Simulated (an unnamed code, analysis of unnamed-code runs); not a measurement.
# Migration in AlGaN2 (P3m1): H turning about N, charge +1

How high is the barrier when H changes place in AlGaN2 (P3m1)? The case: H turning about N, charge +1, in a cell of 72 host atoms with 1 H put in.

Method: plane-wave PAW DFT, PBEsol; relaxation of all atoms of a defect supercell at fixed charge in a uniform background, in the unnamed code.

**1. Set-up**

The cell holds 73 atoms: 18 Al, 18 Ga, 36 N and 1 H. Its edges and angles: a = 9.440 Å, b = 9.440 Å, c = 10.193 Å, α = 90.0°, β = 90.0°, γ = 120.0°. It derives from AlGaN2 (space group P3m1). Nearest the centre at fractional (0.537, 0.407, 0.475): H73 at 0.53 Å, N39 at 0.89 Å, Al33 at 1.70 Å, Al57 at 1.70 Å, Al65 at 2.14 Å, Ga34 at 2.32 Å, N36 at 2.35 Å, N60 at 2.35 Å. The cell carries charge +1.

Structure file:

```xyz
73
Lattice="9.4401 0.0000 0.0000 -4.7200 8.1753 0.0000 0.0000 0.0000 10.1926" Properties=species:S:1:pos:R:3 pbc="T T T"
Al    0.0000    0.0000    5.0939
Ga    1.5733    0.9084    2.5339
N     1.5733    0.9084    0.5736
N     0.0000    0.0000    3.1959
Al    0.0000    0.0000   10.1902
Ga    1.5733    0.9084    7.6302
N     1.5733    0.9084    5.6700
N     0.0000    0.0000    8.2923
Al   -1.5733    2.7251    5.0939
Ga    0.0000    3.6335    2.5339
N     0.0000    3.6335    0.5736
N    -1.5733    2.7251    3.1959
Al   -1.5733    2.7251   10.1902
Ga    0.0000    3.6335    7.6302
N     0.0000    3.6335    5.6700
N    -1.5733    2.7251    8.2923
Al   -3.1467    5.4502    5.0939
Ga   -1.5733    6.3586    2.5339
N    -1.5733    6.3586    0.5736
N    -3.1467    5.4502    3.1959
Al   -3.1467    5.4502   10.1902
Ga   -1.5733    6.3586    7.6302
N    -1.5733    6.3586    5.6700
N    -3.1467    5.4502    8.2923
Al    3.1467    0.0000    5.0939
Ga    4.7200    0.9084    2.5339
N     4.7200    0.9084    0.5736
N     3.1467    0.0000    3.1959
Al    3.1467    0.0000   10.1902
Ga    4.7200    0.9084    7.6302
N     4.7200    0.9084    5.6700
N     3.1467    0.0000    8.2923
Al    1.5733    2.7251    5.0939
Ga    3.1467    3.6335    2.5339
N     3.1467    3.6335    0.5736
N     1.5733    2.7251    3.1959
Al    1.5733    2.7251   10.1902
Ga    3.1467    3.6335    7.6302
N     3.1467    3.6335    5.6700
N     1.5733    2.7251    8.2923
Al    0.0000    5.4502    5.0939
Ga    1.5733    6.3586    2.5339
N     1.5733    6.3586    0.5736
N     0.0000    5.4502    3.1959
Al    0.0000    5.4502   10.1902
Ga    1.5733    6.3586    7.6302
N     1.5733    6.3586    5.6700
N     0.0000    5.4502    8.2923
Al    6.2934    0.0000    5.0939
Ga    7.8667    0.9084    2.5339
N     7.8667    0.9084    0.5736
N     6.2934    0.0000    3.1959
Al    6.2934    0.0000   10.1902
Ga    7.8667    0.9084    7.6302
N     7.8667    0.9084    5.6700
N     6.2934    0.0000    8.2923
Al    4.7200    2.7251    5.0939
Ga    6.2934    3.6335    2.5339
N     6.2934    3.6335    0.5736
N     4.7200    2.7251    3.1959
Al    4.7200    2.7251   10.1902
Ga    6.2934    3.6335    7.6302
N     6.2934    3.6335    5.6700
N     4.7200    2.7251    8.2923
Al    3.1467    5.4502    5.0939
Ga    4.7200    6.3586    2.5339
N     4.7200    6.3586    0.5736
N     3.1467    5.4502    3.1959
Al    3.1467    5.4502   10.1902
Ga    4.7200    6.3586    7.6302
N     4.7200    6.3586    5.6700
N     3.1467    5.4502    8.2923
H     3.6760    3.3279    4.8369
```

The cell's shortest repeat is 9.4 Å.

**2. Relaxation of the start point, charge +1**

A barrier is counted from a minimum, so both ends are relaxed first. Small random displacements break the symmetry of the ideal sites, so that the defect can distort if it gains by it. The charge of +1 is set by the electron count, and a uniform background keeps the cell neutral.

qp1.start/input.yaml

```yaml
crystal:
  lattice:
    - [9.44005648, 0.0, 0.0]
    - [-4.72002824, 8.17532872, 0.0]
    - [0.0, 0.0, 10.19263602]
  atoms:
    - { symbol: Al, position: [0.0, 0.0, 0.49976451] }
    - { symbol: Ga, position: [0.22222222, 0.11111111, 0.24860215] }
    - { symbol: "N", position: [0.22222222, 0.11111111, 0.05627952] }
    - { symbol: "N", position: [0.0, 0.0, 0.31355382] }
    - { symbol: Al, position: [0.0, 0.0, 0.99976451] }
    - { symbol: Ga, position: [0.22222222, 0.11111111, 0.74860215] }
    - { symbol: "N", position: [0.22222222, 0.11111111, 0.55627952] }
    - { symbol: "N", position: [0.0, 0.0, 0.81355382] }
    - { symbol: Al, position: [0.0, 0.33333333, 0.49976451] }
    - { symbol: Ga, position: [0.22222222, 0.44444444, 0.24860215] }
    - { symbol: "N", position: [0.22222222, 0.44444444, 0.05627952] }
    - { symbol: "N", position: [0.0, 0.33333333, 0.31355382] }
    - { symbol: Al, position: [0.0, 0.33333333, 0.99976451] }
    - { symbol: Ga, position: [0.22222222, 0.44444444, 0.74860215] }
    - { symbol: "N", position: [0.22222222, 0.44444444, 0.55627952] }
    - { symbol: "N", position: [0.0, 0.33333333, 0.81355382] }
    - { symbol: Al, position: [0.0, 0.66666667, 0.49976451] }
    - { symbol: Ga, position: [0.22222222, 0.77777778, 0.24860215] }
    - { symbol: "N", position: [0.22222222, 0.77777778, 0.05627952] }
    - { symbol: "N", position: [0.0, 0.66666667, 0.31355382] }
    - { symbol: Al, position: [0.0, 0.66666667, 0.99976451] }
    - { symbol: Ga, position: [0.22222222, 0.77777778, 0.74860215] }
    - { symbol: "N", position: [0.22222222, 0.77777778, 0.55627952] }
    - { symbol: "N", position: [0.0, 0.66666667, 0.81355382] }
    - { symbol: Al, position: [0.33333333, 0.0, 0.49976451] }
    - { symbol: Ga, position: [0.55555556, 0.11111111, 0.24860215] }
    - { symbol: "N", position: [0.55555556, 0.11111111, 0.05627952] }
    - { symbol: "N", position: [0.33333333, 0.0, 0.31355382] }
    - { symbol: Al, position: [0.33333333, 0.0, 0.99976451] }
    - { symbol: Ga, position: [0.55555556, 0.11111111, 0.74860215] }
    - { symbol: "N", position: [0.55555556, 0.11111111, 0.55627952] }
    - { symbol: "N", position: [0.33333333, 0.0, 0.81355382] }
    - { symbol: Al, position: [0.33333333, 0.33333333, 0.49976451] }
    - { symbol: Ga, position: [0.55555556, 0.44444444, 0.24860215] }
    - { symbol: "N", position: [0.55555556, 0.44444444, 0.05627952] }
    - { symbol: "N", position: [0.33333333, 0.33333333, 0.31355382] }
    - { symbol: Al, position: [0.33333333, 0.33333333, 0.99976451] }
    - { symbol: Ga, position: [0.55555556, 0.44444444, 0.74860215] }
    - { symbol: "N", position: [0.55555556, 0.44444444, 0.55627952] }
    - { symbol: "N", position: [0.33333333, 0.33333333, 0.81355382] }
    - { symbol: Al, position: [0.33333333, 0.66666667, 0.49976451] }
    - { symbol: Ga, position: [0.55555556, 0.77777778, 0.24860215] }
    - { symbol: "N", position: [0.55555556, 0.77777778, 0.05627952] }
    - { symbol: "N", position: [0.33333333, 0.66666667, 0.31355382] }
    - { symbol: Al, position: [0.33333333, 0.66666667, 0.99976451] }
    - { symbol: Ga, position: [0.55555556, 0.77777778, 0.74860215] }
    - { symbol: "N", position: [0.55555556, 0.77777778, 0.55627952] }
    - { symbol: "N", position: [0.33333333, 0.66666667, 0.81355382] }
    - { symbol: Al, position: [0.66666667, 0.0, 0.49976451] }
    - { symbol: Ga, position: [0.88888889, 0.11111111, 0.24860215] }
    - { symbol: "N", position: [0.88888889, 0.11111111, 0.05627952] }
    - { symbol: "N", position: [0.66666667, 0.0, 0.31355382] }
    - { symbol: Al, position: [0.66666667, 0.0, 0.99976451] }
    - { symbol: Ga, position: [0.88888889, 0.11111111, 0.74860215] }
    - { symbol: "N", position: [0.88888889, 0.11111111, 0.55627952] }
    - { symbol: "N", position: [0.66666667, 0.0, 0.81355382] }
    - { symbol: Al, position: [0.66666667, 0.33333333, 0.49976451] }
    - { symbol: Ga, position: [0.88888889, 0.44444444, 0.24860215] }
    - { symbol: "N", position: [0.88888889, 0.44444444, 0.05627952] }
    - { symbol: "N", position: [0.66666667, 0.33333333, 0.31355382] }
    - { symbol: Al, position: [0.66666667, 0.33333333, 0.99976451] }
    - { symbol: Ga, position: [0.88888889, 0.44444444, 0.74860215] }
    - { symbol: "N", position: [0.88888889, 0.44444444, 0.55627952] }
    - { symbol: "N", position: [0.66666667, 0.33333333, 0.81355382] }
    - { symbol: Al, position: [0.66666667, 0.66666667, 0.49976451] }
    - { symbol: Ga, position: [0.88888889, 0.77777778, 0.24860215] }
    - { symbol: "N", position: [0.88888889, 0.77777778, 0.05627952] }
    - { symbol: "N", position: [0.66666667, 0.66666667, 0.31355382] }
    - { symbol: Al, position: [0.66666667, 0.66666667, 0.99976451] }
    - { symbol: Ga, position: [0.88888889, 0.77777778, 0.74860215] }
    - { symbol: "N", position: [0.88888889, 0.77777778, 0.55627952] }
    - { symbol: "N", position: [0.66666667, 0.66666667, 0.81355382] }
    - { symbol: H, position: [0.592934, 0.407066, 0.47455] }
total_charge: 1
basis:
  ecutwfc: 420
  xc_grid: 2
hamiltonian:
  xc: pbesol
kpoints:
  mp_grid: { grid: [1, 1, 1], shift: [0.25, 0.25, 0.25] }
scf:
  occupations: { method: fixed }
  max_iter: 100
output:
  forces: true
relax:
  f_tol: 0.02
  max_steps: 70
  random_displacement: { amplitude: 0.03, seed: 7385 }
```

Launch:

```bash
> dft run input.yaml --threads 8 --pin off --max-ram 26378MiB --backend cpu --events-out ev --progress --plain --runs-dir out
```

Numbers of over 12 decimals in the logs are rounded to 6 here.

What it wrote:

```text
[... repeated set-up lines and file paths are left out, and long positions are rounded to six places ...]
The last accepted step is kept in <dir> (removed where the run ends without a failure and the disk answers)
Engine: dft, aarch64-unknown-linux-gnu
Pseudopotentials: kind: paw
Pseudopotential: Al, paw, valence charge 3, recommended cutoff 420 eV (normal), Al.paw
Pseudopotential: Ga, paw, valence charge 13, recommended cutoff 420 eV (normal), Ga.paw
Pseudopotential: N, paw, valence charge 5, recommended cutoff 420 eV (normal), N.paw
Pseudopotential: H, paw, valence charge 1, recommended cutoff 420 eV (normal), H.paw
Functional definition: PBEsol
  exchange = pbesol_x
  correlation = pbesol_c
Crystal: 73 atoms, lattice volume = 786.622 Å³
Basis set: ecut = 420 eV, 15335 PW (Γ), exchange–correlation on 128×128×144 points (8 copies of the dense FFT grid, shifted against one another)
Bands: 307, of which v1, the nominal top of the filled ones, is band 234 counted from 1 (233 counted from 0)
Symmetry: 1 space group operations
k-points: 1
Non-local potential: Al, projectors of the file, l = 0: 2, l = 1: 2, l = 2: 1
Non-local potential: Ga, projectors of the file, l = 0: 2, l = 1: 2, l = 2: 3, l = 3: 1
Non-local potential: N, projectors of the file, l = 0: 2, l = 1: 2, l = 2: 1
Non-local potential: H, projectors of the file, l = 0: 2, l = 1: 1
PAW form: soft (Blöchl's): semilocal exchange-correlation on the pseudo side does not see the compensation charge
PAW frozen core: Al, regenerated for the run's functional, and the local potential with it (the file was generated under x = pbe(κ = 0.804, μ = 0.219515), c = pbe(β = 0.066725))
PAW frozen core: Ga, regenerated for the run's functional, and the local potential with it (the file was generated under x = pbe(κ = 0.804, μ = 0.219515), c = pbe(β = 0.066725))
PAW frozen core: N, regenerated for the run's functional, and the local potential with it (the file was generated under x = pbe(κ = 0.804, μ = 0.219515), c = pbe(β = 0.066725))
PAW one-centre angular grid: Al, 110 points (default); XC on 64 Gauss nodes
PAW one-centre angular grid: Ga, 590 points (default); XC on 64 Gauss nodes
PAW one-centre angular grid: N, 110 points (default); XC on 64 Gauss nodes
PAW one-centre angular grid: H, 110 points (default); XC on 64 Gauss nodes
Initial density: superposition of atomic densities (neutral atoms scaled as one to the charged cell's electrons: chi_scale 0, normalization atom), corrected by the library's trained network
Initial wavefunctions: pseudopotential atomic-orbital guess
Functional: x = pbesol(κ = 0.804, μ = 0.123457), c = pbesol(β = 0.046)
SCF iter   1: F=—  HF=-90540.704700 eV  |F-HF|=—  |Δ(HF+E_count)|=         —  Δρ=1.32e-2  dr2=1.90e0  ethr=1.77e-3  ⟨swp⟩=5.0  Hψ=1015  notcnv=0  defer=70
preconditioner: auto → Resta (q_TF=auto, 2.502 Å⁻¹)  ε∞=4.3  [insulator: Δε(μ)=4.081 eV  Ē_g=15.747 eV  n_scr=212 (ndim 8)  ℏωp=28.6 eV  f_vac=0.000  ε∞_Penn≈4.3]
SCF iter   2: F=—  HF=-90540.173571 eV  |F-HF|=—  |Δ(HF+E_count)|=   5.31e-1  Δρ=3.30e-3  dr2=1.72e-1  ethr=4.06e-4  ⟨swp⟩=3.0  Hψ=553  notcnv=0  defer=71
SCF iter   3: F=—  HF=-90540.114976 eV  |F-HF|=—  |Δ(HF+E_count)|=   5.86e-2  Δρ=1.76e-3  dr2=4.60e-2  ethr=3.67e-5  ⟨swp⟩=3.0  Hψ=476  notcnv=0  defer=68
automatic band count: iteration 3 solves 304 bands in place of 307: the levels show a gap, and the empty bands left out lie too high to hold charge; the band table lists the bands solved (type scf.n_extra_bands for more)
SCF iter   4: F=—  HF=-90540.100913 eV  |F-HF|=—  |Δ(HF+E_count)|=   1.41e-2  Δρ=7.48e-4  dr2=4.67e-3  ethr=9.82e-6  ⟨swp⟩=4.0  Hψ=477  notcnv=0  defer=68
SCF iter   5: F=—  HF=-90540.099084 eV  |F-HF|=—  |Δ(HF+E_count)|=   1.83e-3  Δρ=2.62e-4  dr2=7.24e-4  ethr=9.99e-7  ⟨swp⟩=2.0  Hψ=535  notcnv=0  defer=68
SCF iter   6: F=—  HF=-90540.098800 eV  |F-HF|=—  |Δ(HF+E_count)|=   2.84e-4  Δρ=8.01e-5  dr2=7.24e-5  ethr=1.55e-7  ⟨swp⟩=2.0  Hψ=472  notcnv=0  defer=68
SCF iter   7: F=—  HF=-90540.098791 eV  |F-HF|=—  |Δ(HF+E_count)|=   9.11e-6  Δρ=4.22e-5  dr2=1.31e-5  ethr=2.14e-9  ⟨swp⟩=4.0  Hψ=884  notcnv=0
SCF iter   8: F=-90540.098790 eV  HF=-90540.098790 eV  |F-HF|=2.58e-7  |Δ(HF+E_count)|=   1.67e-7  Δρ=1.00e-5  dr2=9.83e-7  ethr=2.14e-9  ⟨swp⟩=3.0  Hψ=776  notcnv=0
SCF 1 converged in 8 iterations: F = -90540.098790 eV  dr2 = 9.83e-7
  greatest PAW one-centre occupation: 0.996 electrons in one spin orbital (limit 2), on the Ga atom at site 37 (counted from 0), in its partial waves of l = 2
relax step   1: F+E_penalty+E_count = -90540.09879009 eV  Δ(F+E_penalty+E_count) = +0.000e0 eV  max|allowed force component| = 1.134e1 eV/Å  Δτ_max = 0.0000 Å  (8 SCF iters, dr2 threshold 1.00e-5 eV, accepted)
[... the SCF cycles and remarks between the steps are left out from here to the last step ...]
relax step   2: F+E_penalty+E_count = -90542.25420166 eV  Δ(F+E_penalty+E_count) = -2.155e0 eV  max|allowed force component| = 5.845e0 eV/Å  Δτ_max = 0.0947 Å  (6 SCF iters, dr2 threshold 1.00e-4 eV, accepted)
relax step   3: F+E_penalty+E_count = -90543.19516356 eV  Δ(F+E_penalty+E_count) = -9.410e-1 eV  max|allowed force component| = 2.931e0 eV/Å  Δτ_max = 0.1753 Å  (6 SCF iters, dr2 threshold 1.00e-4 eV, accepted)
relax step   4: F+E_penalty+E_count = -90543.55112882 eV  Δ(F+E_penalty+E_count) = -3.560e-1 eV  max|allowed force component| = 4.057e-1 eV/Å  Δτ_max = 0.2000 Å  (5 SCF iters, dr2 threshold 1.00e-4 eV, accepted)
relax step   5: F+E_penalty+E_count = -90543.45090318 eV  Δ(F+E_penalty+E_count) = +1.002e-1 eV  max|allowed force component| = 6.576e-1 eV/Å  Δτ_max = 0.1542 Å  (6 SCF iters, dr2 threshold 1.03e-5 eV, rejected (line search))
relax step   6: F+E_penalty+E_count = -90543.58717344 eV  Δ(F+E_penalty+E_count) = -3.604e-2 eV  max|allowed force component| = 1.107e-1 eV/Å  Δτ_max = 0.0752 Å  (8 SCF iters, accepted)
relax step   7: F+E_penalty+E_count = -90543.60152527 eV  Δ(F+E_penalty+E_count) = -1.435e-2 eV  max|allowed force component| = 4.598e-2 eV/Å  Δτ_max = 0.1000 Å  (6 SCF iters, dr2 threshold 7.66e-7 eV, accepted)
relax step   8: F+E_penalty+E_count = -90543.58107345 eV  Δ(F+E_penalty+E_count) = +2.045e-2 eV  max|allowed force component| = 2.463e-1 eV/Å  Δτ_max = 0.1057 Å  (8 SCF iters, rejected (line search))
relax step   9: F+E_penalty+E_count = -90543.60413161 eV  Δ(F+E_penalty+E_count) = -2.606e-3 eV  max|allowed force component| = 4.191e-2 eV/Å  Δτ_max = 0.0515 Å  (7 SCF iters, accepted)
relax step  10: F+E_penalty+E_count = -90543.60433115 eV  Δ(F+E_penalty+E_count) = -1.995e-4 eV  max|allowed force component| = 7.165e-2 eV/Å  Δτ_max = 0.0451 Å  (6 SCF iters, accepted)
relax step  11: F+E_penalty+E_count = -90543.60477885 eV  Δ(F+E_penalty+E_count) = -4.477e-4 eV  max|allowed force component| = 2.073e-2 eV/Å  Δτ_max = 0.0079 Å  (4 SCF iters, dr2 threshold 4.26e-6 eV, accepted)
SCF iter   1: F=—  HF=-90543.605181 eV  |F-HF|=—  |Δ(HF+E_count)|=         —  Δρ=1.88e-4  dr2=1.57e-4  ethr=4.18e-7  ⟨swp⟩=2.0  Hψ=556  notcnv=0  defer=68
automatic band count: iteration 1 solves 304 bands in place of 307: the levels show a gap, and the empty bands left out lie too high to hold charge; the band table lists the bands solved (type scf.n_extra_bands for more)
SCF iter   2: F=—  HF=-90543.605141 eV  |F-HF|=—  |Δ(HF+E_count)|=   4.08e-5  Δρ=9.76e-5  dr2=4.42e-5  ethr=3.34e-8  ⟨swp⟩=2.0  Hψ=447  notcnv=0  defer=66
SCF iter   3: F=—  HF=-90543.604893 eV  |F-HF|=—  |Δ(HF+E_count)|=   2.48e-4  Δρ=1.81e-5  dr2=2.17e-6  ethr=9.45e-9  ⟨swp⟩=2.0  Hψ=472  notcnv=0  defer=66
SCF iter   4: F=—  HF=-90543.604892 eV  |F-HF|=—  |Δ(HF+E_count)|=   4.44e-7  Δρ=6.89e-6  dr2=3.08e-7  ethr=4.64e-10  ⟨swp⟩=2.0  Hψ=472  notcnv=0  defer=66
SCF iter   5: F=-90543.604892 eV  HF=-90543.604892 eV  |F-HF|=2.86e-8  |Δ(HF+E_count)|=   4.86e-8  Δρ=2.24e-6  dr2=3.87e-8  ethr=2.14e-11  ⟨swp⟩=4.0  Hψ=883  notcnv=0
SCF 12 converged in 5 iterations: F = -90543.604892 eV  dr2 = 3.87e-8
relax step  12: F+E_penalty+E_count = -90543.60489230 eV  Δ(F+E_penalty+E_count) = -1.134e-4 eV  max|allowed force component| = 7.863e-3 eV/Å  Δτ_max = 0.0028 Å  (5 SCF iters, accepted)
SCF converged after 5 iterations
Free energy (F): -90543.604892 eV
Harris-Foulkes:  -90543.604892 eV  (|F-HF|=2.86e-8)
Internal energy: -90543.604892 eV  (E = F + TS)
E sigma→0 (E₀):  -90543.604892 eV
Fermi energy:    8.175705 eV
--- Per-component energies (eV) ---
  E_band       = -21.936853
  E_kinetic    = 7295.851192
  E_local      = -46042.814482  (includes V_loc(G=0)·N_el)
  E_nonlocal   = 9560.790463
  E_hartree    = 20897.158426
  E_xc         = -4111.622711
  E_vxc        = -4345.099923  (∫ρ·V_xc dr)
  E_paw        = -47764.942927  (= ΣΔE_a)
  E_vpaw       = -8284.984941  (= ΣTr[D̂ρ^β])
  E_aug_tail   = 0.001205  (compensation charges beyond the density's cutoff)
  E_ewald      = -30394.915720
  E_core_change = 16.889661  (= ΣΔE_core)
  E_smearing   = -0.000000  (= −TS)
  E_closure    = -0.000000  (closes the sum)
  E_deformation_potential = 17.655773  (in the stress; not in F)
  Σ components = -90543.604892   (vs F -90543.604892, Δ=0.00e0)
--- Forces (eV/Å), atoms counted from 1 ---
  atom   1  Al    -0.00015705     0.00021394    -0.00080095
  atom   2  Ga    -0.00006782     0.00224177     0.00015183
  [... 30 atoms left out ...]
  atom  33  Al     0.00011794     0.00581121    -0.00267991
  atom  34  Ga    -0.00281667     0.00197422     0.00122560
  [... 1 atom left out ...]
  atom  36  N      0.00098619    -0.00112100     0.00021727
  [... 1 atom left out ...]
  atom  38  Ga     0.00269443    -0.00188134    -0.00234461
  atom  39  N     -0.00091841     0.00126336    -0.00296939
  [... 17 atoms left out ...]
  atom  57  Al    -0.00073575     0.00071183     0.00576548
  [... 2 atoms left out ...]
  atom  60  N     -0.00120595     0.00064032    -0.00085482
  [... 4 atoms left out ...]
  atom  65  Al    -0.00527426    -0.00348226    -0.00276693
  [... 2 atoms left out ...]
  atom  68  N      0.00133513    -0.00028933     0.00002604
  [... 4 atoms left out ...]
  atom  73  H     -0.00234173     0.00119696     0.00107327
  max |Σ_I F_I| component: 2.58e-4 eV/Å
--- Relaxed structure (12 steps of the walk, 10 accepted, 0 SCFs on fresh bases) ---
  F+E_penalty+E_count = -90543.60489230 eV   max|allowed force component| = 7.863e-3 eV/Å
  atoms:
    - { symbol: Al, position: [0.000976, -0.000453, 0.500026] }
    - { symbol: Ga, position: [0.223160, 0.110357, 0.248974] }
    [... 30 atoms left out ...]
    - { symbol: Al, position: [0.319466, 0.324894, 0.501605] }
    - { symbol: Ga, position: [0.556527, 0.443899, 0.241620] }
    [... 1 atom left out ...]
    - { symbol: N, position: [0.335911, 0.333747, 0.315455] }
    [... 1 atom left out ...]
    - { symbol: Ga, position: [0.556186, 0.444306, 0.759698] }
    - { symbol: N, position: [0.556972, 0.443534, 0.549744] }
    [... 17 atoms left out ...]
    - { symbol: Al, position: [0.674660, 0.325806, 0.501087] }
    [... 2 atoms left out ...]
    - { symbol: N, position: [0.666778, 0.333646, 0.315055] }
    [... 4 atoms left out ...]
    - { symbol: Al, position: [0.675644, 0.681111, 0.501630] }
    [... 2 atoms left out ...]
    - { symbol: N, position: [0.666725, 0.664540, 0.315481] }
    [... 4 atoms left out ...]
    - { symbol: H, position: [0.555023, 0.445889, 0.446634] }
```

It took 71 s on 8 threads of Arm Neoverse V1, shared host; peak memory 1.5 GiB; 8.6 min of CPU time.

Relaxation path:

| step | energy less that of the first step (eV) | largest force component (eV/Å) |
| --- | --- | --- |
| 1 | 0.0000 | 11.3436 |
| 2 | -2.1554 | 5.8454 |
| 3 | -3.0964 | 2.9314 |
| 4 | -3.4523 | 0.4057 |
| 5 | -3.3521 | 0.6576 |
| 6 | -3.4884 | 0.1107 |
| 7 | -3.5027 | 0.0460 |
| 8 | -3.4823 | 0.2463 |
| 9 | -3.5053 | 0.0419 |
| 10 | -3.5055 | 0.0716 |
| 11 | -3.5060 | 0.0207 |
| 12 | -3.5061 | 0.0079 |

Relaxation steps 5, 8 were tried and not accepted.

The atoms that moved most (Å, from the sites as typed, ahead of the random displacement, the mean shift of all atoms taken out):

| atom | dx | dy | dz | length |
| --- | --- | --- | --- | --- |
| H73 | -0.546 | 0.317 | -0.287 | 0.693 |
| Al57 | 0.106 | -0.062 | 0.011 | 0.123 |
| Al65 | 0.012 | 0.118 | 0.016 | 0.120 |
| Al33 | -0.096 | -0.069 | 0.016 | 0.119 |
| Ga38 | 0.002 | -0.001 | 0.111 | 0.111 |
| Ga34 | 0.007 | -0.005 | -0.074 | 0.074 |
| N39 | 0.013 | -0.008 | -0.069 | 0.071 |
| N35 | 0.010 | -0.006 | -0.040 | 0.042 |

Neighbours of H73 at the end:

| atom | distance (Å) |
| --- | --- |
| N39 | 1.052 |
| Al65 | 2.003 |
| Al33 | 2.006 |
| Al57 | 2.037 |
| Ga34 | 2.090 |
| N68 | 2.232 |
| N36 | 2.235 |
| N60 | 2.270 |

Numbers from this step:

```
free energy                                                                                       : -90543.6049 eV
r.m.s. move of the farther half of the atoms                                                      : 0.008184 Å
largest move from the ideal geometry of this structure, a common shift of the far atoms taken out : 0.7031 Å
```

The relaxation gained 3.506 eV and ended with a largest force component of 0.0079 eV/Å.

(Part 1 of 2 ends here.)

[Logs are printed without paths, hosts, clocks, repeated set-up lines and the standing remarks that a program may print on its own settings, such as how far it seeks lower states.]

[Hosts, paths, dates, database ids (printed as entryN), source tags and the programs' standing remarks are cut or masked in the printed files.]
